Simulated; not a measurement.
CsI, space group Pm-3m: Im ε against photon energy.

Computed with an electronic-structure code: DFT, PBE, plane-wave PAW, default files, scalar-relativistic, independent-particle optical response without local fields. Run with response mesh 8×8×8, line width 0.1 eV, cutoff 420 eV, fixed occupations. Excitons and phonon-assisted transitions are missing, and so are local fields; PBE gaps are as a rule too small, which pulls the onset down and ε∞ up.

The Im ε, any direction has structure finer than the step of the table below, so its rows give means over 1 eV, whole bins alone (the curve runs from 0 to 22 eV). Peaks (eV: height): 5.6: 7.63, 7.4: 6.96, 12.2: 3.16.

Table of Im ε, any direction by photon energy; means over each step:

photon energy (eV), Im ε, any direction and a bar:
```
        3       0.00 
        4       0.31 #
        5       2.99 ##############
        6       6.40 ##############################
        7       5.09 ########################
        8       2.92 ##############
        9       1.23 ######
       10       1.49 #######
       11       1.76 ########
       12       2.51 ############
       13       2.61 ############
       14       2.31 ###########
       15       2.12 ##########
       16       0.84 ####
       17       0.93 ####
       18       0.68 ###
       19       0.36 ##
       20       0.35 ##
       21       0.21 #
```

**Question.** What are the main numbers here, and why do they look so?

Distinct peaks of the Im ε, any direction stand at 5.60, 7.40 and 12.15 eV; the one at 5.6 eV is strongest. It passes 3 % of its top at 4.1 eV. Light drives vertical transitions, so the absorption sets in only above the least direct gap, 3.97 eV, apart from the broadening.

Run time: 11 s on 4 threads of Arm Neoverse V2, shared host (SCF and optical response, PBE, CsI, 2 atoms, k-mesh 5×5×5, cutoff 420 eV, dense mesh 8×8×8).

[Logs are printed without paths, hosts, clocks, repeated set-up lines and the standing remarks that a program may print on its own settings, such as how far it seeks lower states.]

[Hosts, paths, dates, database ids (printed as entryN), source tags and the programs' standing remarks are cut or masked in the printed files.]
